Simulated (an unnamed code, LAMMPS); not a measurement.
**Glassy 29TiO2-71Al2O3 (mol %) (137 atoms): where an added charge goes**

Aim: add and remove one electron in glassy 29TiO2-71Al2O3 (mol %) (137 atoms), with atoms held and relaxed, and read trapping energy and localisation.

Main program and level: unnamed code; Kohn-Sham DFT, RPBE, PAW (set soft_1), plane waves.

## Step 1: The structure

The cell holds 137 atoms: 9 Ti, 44 Al and 84 O. Its edges and angles: a = 11.468 Å, b = 11.468 Å, c = 11.468 Å, α = 90.0°, β = 90.0°, γ = 90.0°. 137 atoms (9 Ti, 44 Al, 84 O) placed at random at 3.12 g/cm³, melted at 4000 K for 10 ps at fixed volume with the Morse and Coulomb pair potential with partial charges (Pedone, Malavasi, Menziani, Cormack and Segre, J. Phys. Chem. B 110, 11780 (2006)). Quenched from 4000 K to 300 K at 100 K/ps and fixed volume, held 10 ps at zero pressure.

What the set-up can't give: The quench rate of 100 K/ps is orders of magnitude faster than experiment, which tends to freeze in extra defects. The starting topology of bonds comes from the classical model, and needn't be the one that DFT or experiment would give. The Brillouin zone is sampled at Γ only, in a cell whose shortest periodic width is 11 Å.

## Step 2: Single point at the start

The forces at the start show how far the geometry lies from a minimum of this functional.

Input file input.yaml:

```yaml
crystal:
  lattice:
    - [11.46846, 0.0, 0.0]
    - [0.0, 11.46846, 0.0]
    - [0.0, 0.0, 11.46846]
  atoms:
    - { symbol: Ti, position: [0.41075, 0.89124, 0.32886] }
    - { symbol: Ti, position: [0.16574, 0.74177, 0.59017] }
    - { symbol: Ti, position: [0.12439, 0.51264, 0.16034] }
    - { symbol: Ti, position: [0.73396, 0.09119, 0.93746] }
    - { symbol: Ti, position: [0.78712, 0.28416, 0.18184] }
    - { symbol: Ti, position: [0.05776, 0.15998, 0.09767] }
    - { symbol: Ti, position: [0.38499, 0.60913, 0.4406] }
    - { symbol: Ti, position: [0.64202, 0.57321, 0.54656] }
    - { symbol: Ti, position: [0.82588, 0.96786, 0.58949] }
    - { symbol: Al, position: [0.91556, 0.4844, 0.01682] }
    - { symbol: Al, position: [0.25516, 0.31049, 0.26197] }
    - { symbol: Al, position: [0.60122, 0.05383, 0.15089] }
    - { symbol: Al, position: [0.50824, 0.70572, 0.70553] }
    - { symbol: Al, position: [0.22243, 0.05734, 0.8496] }
    - { symbol: Al, position: [0.91253, 0.06441, 0.31944] }
    - { symbol: Al, position: [0.53901, 0.62475, 0.08255] }
    - { symbol: Al, position: [0.53069, 0.25032, 0.31291] }
    - { symbol: Al, position: [0.7586, 0.77452, 0.73524] }
    - { symbol: Al, position: [0.37724, 0.84468, 0.84448] }
    - { symbol: Al, position: [0.14989, 0.93757, 0.23023] }
    - { symbol: Al, position: [0.28962, 0.3477, 0.49465] }
    - { symbol: Al, position: [0.18807, 0.42261, 0.93011] }
    - { symbol: Al, position: [0.6084, 0.85153, 0.98119] }
    - { symbol: Al, position: [0.77906, 0.71732, 0.17669] }
    - { symbol: Al, position: [0.91714, 0.92674, 0.09509] }
    - { symbol: Al, position: [0.07614, 0.12794, 0.66567] }
    - { symbol: Al, position: [0.87753, 0.54021, 0.28766] }
    - { symbol: Al, position: [0.65732, 0.11678, 0.43232] }
    - { symbol: Al, position: [0.67766, 0.5558, 0.86389] }
    - { symbol: Al, position: [0.53028, 0.36858, 0.88262] }
    - { symbol: Al, position: [0.95653, 0.55505, 0.7894] }
    - { symbol: Al, position: [0.3023, 0.00139, 0.63359] }
    [... 99 atom lines left out ...]
    - { symbol: O, position: [0.4408, 0.06494, 0.6337] }
    - { symbol: O, position: [0.49274, 0.93315, 0.19031] }
    - { symbol: O, position: [0.83838, 0.38908, 0.30166] }
    - { symbol: O, position: [0.55518, 0.23723, 0.45322] }
    - { symbol: O, position: [0.5958, 0.44, 0.60645] }
    - { symbol: O, position: [0.08012, 0.41786, 0.03759] }
kpoints:
  mp_grid: { grid: [1, 1, 1] }
hamiltonian:
  xc: rpbe
  pseudopotentials: { kind: paw, paw: { folder: soft_1 } }
scf:
  occupations: { method: fixed }
output:
  forces: true
```

On the command line:

```sh
$ dft run input.yaml --threads 4 --pin off --max-ram 8192MiB --backend cpu --events-out ev --progress --plain --runs-dir out
```

Numbers of over 12 decimals in the logs are rounded to 6 here.

The program printed:

```text
[...]
Pseudopotentials: kind: paw
Pseudopotential: Ti, paw, valence charge 12, recommended cutoff 420 eV (normal), soft_1/Ti.paw
Pseudopotential: Al, paw, valence charge 3, recommended cutoff 420 eV (normal), soft_1/Al.paw
Pseudopotential: O, paw, valence charge 6, recommended cutoff 420 eV (normal), soft_1/O.paw
[... 5 lines on functional and potentials left out ...]
Crystal: 137 atoms, lattice volume = 1508.396 Å³
Basis set: ecut = 420 eV, 29423 PW (Γ), exchange–correlation on 160×160×160 points (8 copies of the dense FFT grid, shifted against one another)
Bands: 509, of which v1, the nominal top of the filled ones, is band 372 counted from 1 (371 counted from 0)
Symmetry: 1 space group operations
Space group: P1 (ITA 1), of the structure as read, at distance tolerance 1.1e-4 Å
k-points: 1
[... 10 lines on functional and potentials left out ...]
Initial density: superposition of atomic densities (chi_scale 0.1, normalization cell, long waves kept (reshape's long-wave potential 0.64 eV rms))
Initial wavefunctions: pseudopotential atomic-orbital guess
[...]
SCF iter   1: F=—  HF=-94363.821953 eV  |F-HF|=—  |Δ(HF+E_count)|=         —  Δρ=1.19e-1  dr2=2.73e2  ethr=3.10e-3  ⟨swp⟩=5.0  Hψ=1470  notcnv=0  defer=131
preconditioner: auto → Resta (q_TF=auto, 2.425 Å⁻¹)  ε∞=4.0  [insulator: Δε(μ)=0.133 eV  Ē_g=14.325 eV  n_scr=364 (ndim 8)  ℏωp=24.8 eV  f_vac=0.009  ε∞_Penn≈4.0]
SCF iter   2: F=—  HF=-94298.542306 eV  |F-HF|=—  |Δ(HF+E_count)|=    6.53e1  Δρ=4.91e-2  dr2=3.61e1  ethr=3.10e-3  ⟨swp⟩=3.0  Hψ=901  notcnv=0  defer=131
SCF iter   3: F=—  HF=-94294.418682 eV  |F-HF|=—  |Δ(HF+E_count)|=    4.12e0  Δρ=3.51e-2  dr2=1.73e1  ethr=3.10e-3  ⟨swp⟩=3.0  Hψ=761  notcnv=0  defer=114
automatic band count: iteration 3 solves 488 bands in place of 509: the levels show a gap, and the empty bands left out lie too high to hold charge; the band table lists the bands solved (type scf.n_extra_bands for more)
SCF iter   4: F=—  HF=-94293.033676 eV  |F-HF|=—  |Δ(HF+E_count)|=    1.39e0  Δρ=1.55e-2  dr2=4.00e0  ethr=2.33e-3  ⟨swp⟩=2.0  Hψ=845  notcnv=0  defer=111
SCF iter   5: F=—  HF=-94293.135823 eV  |F-HF|=—  |Δ(HF+E_count)|=   1.02e-1  Δρ=5.48e-3  dr2=5.03e-1  ethr=5.38e-4  ⟨swp⟩=3.0  Hψ=757  notcnv=0  defer=112
[...]
SCF iter  15: F=—  HF=-94293.355133 eV  |F-HF|=—  |Δ(HF+E_count)|=   2.81e-7  Δρ=5.16e-6  dr2=4.24e-7  ethr=2.03e-10  ⟨swp⟩=2.0  Hψ=750  notcnv=0  defer=112
SCF iter  16: F=-94293.355133 eV  HF=-94293.355133 eV  |F-HF|=2.42e-8  |Δ(HF+E_count)|=   3.25e-8  Δρ=2.18e-6  dr2=6.99e-8  ethr=1.34e-11  ⟨swp⟩=2.0  Hψ=1610  notcnv=0
SCF 1 converged in 16 iterations: F = -94293.355133 eV  dr2 = 6.99e-8
[...]
SCF converged after 16 iterations
Free energy (F): -94293.355133 eV
Harris-Foulkes:  -94293.355133 eV  (|F-HF|=2.42e-8)
Internal energy: -94293.355133 eV  (E = F + TS)
E sigma→0 (E₀):  -94293.355133 eV
Fermi energy:    6.362154 eV
--- Per-component energies (eV) ---
[...]
Σ components = -94293.355133   (vs F -94293.355133, Δ=0.00e0)
--- Forces (eV/Å), atoms counted from 1 ---
  atom   1  Ti     0.66264585     1.47834855     0.22788780
  atom   2  Ti     0.45814450     1.32819625    -1.86389418
  atom   3  Ti     1.87948547     0.97500577    -0.59162057
  atom   4  Ti     0.65637447     0.42692513     0.00126764
[...]
atom 137  O     -1.24479045     0.19779462    -0.86078718
  max |Σ_I F_I| component: 9.28e-5 eV/Å
```

Run time: 24 s. Hardware: 4 threads of AMD EPYC 9R14 (Zen 4), shared host; peak memory 2.3 GiB.

The r.m.s. force at the start is 1.1 eV/Å.

## Step 3: Relaxation

The atoms are relaxed in the fixed cell, aiming at the force tolerance of the input.

Input file input.yaml:

```yaml
crystal:
  lattice:
    - [11.46846, 0.0, 0.0]
    - [0.0, 11.46846, 0.0]
    - [0.0, 0.0, 11.46846]
  atoms:
    [... the 137 atom lines of step 2 ...]
kpoints:
  mp_grid: { grid: [1, 1, 1] }
hamiltonian:
  xc: rpbe
  pseudopotentials: { kind: paw, paw: { folder: soft_1 } }
scf:
  occupations: { method: fixed }
output:
  forces: true
relax:
  f_tol: 0.05
  max_steps: 120
```

The program printed:

```text
[...]
Crystal: 137 atoms, lattice volume = 1508.396 Å³
Basis set: ecut = 420 eV, 29423 PW (Γ), exchange–correlation on 160×160×160 points (8 copies of the dense FFT grid, shifted against one another)
Bands: 509, of which v1, the nominal top of the filled ones, is band 372 counted from 1 (371 counted from 0)
Symmetry: 1 space group operations
[...]
k-points: 1
[...]
SCF iter   1: F=—  HF=-94363.821952 eV  |F-HF|=—  |Δ(HF+E_count)|=         —  Δρ=1.19e-1  dr2=2.73e2  ethr=3.10e-3  ⟨swp⟩=5.0  Hψ=1470  notcnv=0  defer=131
[...]
SCF iter   5: F=—  HF=-94293.135825 eV  |F-HF|=—  |Δ(HF+E_count)|=   1.02e-1  Δρ=5.48e-3  dr2=5.03e-1  ethr=5.38e-4  ⟨swp⟩=3.0  Hψ=757  notcnv=0  defer=112
[...]
SCF iter  11: F=—  HF=-94293.355092 eV  |F-HF|=—  |Δ(HF+E_count)|=   1.81e-4  Δρ=8.15e-5  dr2=1.12e-4  ethr=5.24e-8  ⟨swp⟩=2.0  Hψ=748  notcnv=0  defer=114
SCF iter  12: F=-94293.355126 eV  HF=-94293.355119 eV  |F-HF|=6.54e-6  |Δ(HF+E_count)|=   2.73e-5  Δρ=2.70e-5  dr2=1.34e-5  ethr=8.40e-9  ⟨swp⟩=2.0  Hψ=1593  notcnv=0
SCF 1 converged in 12 iterations: F = -94293.355126 eV  dr2 = 1.34e-5
[...]
relax step   1: F+E_penalty+E_count = -94293.35512597 eV  Δ(F+E_penalty+E_count) = +0.000e0 eV  max|allowed force component| = 3.852e0 eV/Å  Δτ_max = 0.0000 Å  (12 SCF iters, dr2 threshold 6.25e-5 eV, accepted)
[... from here on, the SCF cycles and remarks between the steps are left out ...]
relax step   2: F+E_penalty+E_count = -94298.74210921 eV  Δ(F+E_penalty+E_count) = -5.387e0 eV  max|allowed force component| = 2.460e0 eV/Å  Δτ_max = 0.1599 Å  (8 SCF iters, dr2 threshold 1.00e-4 eV, accepted)
relax step   3: F+E_penalty+E_count = -94301.97113892 eV  Δ(F+E_penalty+E_count) = -3.229e0 eV  max|allowed force component| = 1.120e0 eV/Å  Δτ_max = 0.2000 Å  (9 SCF iters, dr2 threshold 1.00e-4 eV, accepted)
relax step   4: F+E_penalty+E_count = -94302.96049753 eV  Δ(F+E_penalty+E_count) = -9.894e-1 eV  max|allowed force component| = 5.640e-1 eV/Å  Δτ_max = 0.2000 Å  (7 SCF iters, dr2 threshold 1.00e-4 eV, accepted)
relax step   5: F+E_penalty+E_count = -94303.10617059 eV  Δ(F+E_penalty+E_count) = -1.457e-1 eV  max|allowed force component| = 8.094e-1 eV/Å  Δτ_max = 0.2000 Å  (8 SCF iters, dr2 threshold 6.59e-5 eV, accepted)
relax step   6: F+E_penalty+E_count = -94303.15974381 eV  Δ(F+E_penalty+E_count) = -5.357e-2 eV  max|allowed force component| = 1.784e-1 eV/Å  Δτ_max = 0.0890 Å  (6 SCF iters, dr2 threshold 1.00e-4 eV, accepted)
relax step   7: F+E_penalty+E_count = -94303.13291425 eV  Δ(F+E_penalty+E_count) = +2.683e-2 eV  max|allowed force component| = 1.563e-1 eV/Å  Δτ_max = 0.2000 Å  (12 SCF iters, rejected (line search))
relax step   8: F+E_penalty+E_count = -94303.16869162 eV  Δ(F+E_penalty+E_count) = -8.948e-3 eV  max|allowed force component| = 8.275e-2 eV/Å  Δτ_max = 0.0347 Å  (11 SCF iters, accepted)
relax step   9: F+E_penalty+E_count = -94303.17210630 eV  Δ(F+E_penalty+E_count) = -3.415e-3 eV  max|allowed force component| = 3.483e-2 eV/Å  Δτ_max = 0.0265 Å  (9 SCF iters, accepted)
SCF converged after 9 iterations
Free energy (F): -94303.172106 eV
[...]
Internal energy: -94303.172106 eV  (E = F + TS)
E sigma→0 (E₀):  -94303.172106 eV
Fermi energy:    6.097588 eV
[...]
Σ components = -94303.172106   (vs F -94303.172106, Δ=0.00e0)
--- Forces (eV/Å), atoms counted from 1 ---
  atom   1  Ti    -0.00618670     0.00568530    -0.00198217
  atom   2  Ti     0.02114142    -0.00368603    -0.00817054
  atom   3  Ti     0.02869080    -0.00455846     0.00415130
  atom   4  Ti    -0.00807949    -0.00804321    -0.00213904
[...]
atom 137  O      0.00123525    -0.00405283     0.00806194
  max |Σ_I F_I| component: 7.87e-5 eV/Å
--- Relaxed structure (9 steps of the walk, 8 accepted, 0 SCFs on fresh bases) ---
  F+E_penalty+E_count = -94303.17210630 eV   max|allowed force component| = 3.483e-2 eV/Å
  atoms:
    - { symbol: Ti, position: [0.407635, 0.889977, 0.325674] }
    - { symbol: Ti, position: [0.178334, 0.738010, 0.577327] }
    - { symbol: Ti, position: [0.131260, 0.515100, 0.157434] }
    - { symbol: Ti, position: [0.738212, 0.093147, 0.945369] }
[...]
- { symbol: O, position: [0.074231, 0.416090, 0.031972] }
```

Run time: 1.7 min. Hardware: 4 threads; peak memory 2.3 GiB; 6.4 min of CPU time.

The relaxation converged after 9 steps, 9.82 eV below its start, with a largest force component of 0.035 eV/Å.

(Part 1 of 5 ends here.)

[Logs are printed without paths, hosts, clocks, repeated set-up lines and the standing remarks that a program may print on its own settings, such as how far it seeks lower states.]

[Hosts, paths, dates, database ids (printed as entryN), source tags and the programs' standing remarks are cut or masked in the printed files.]
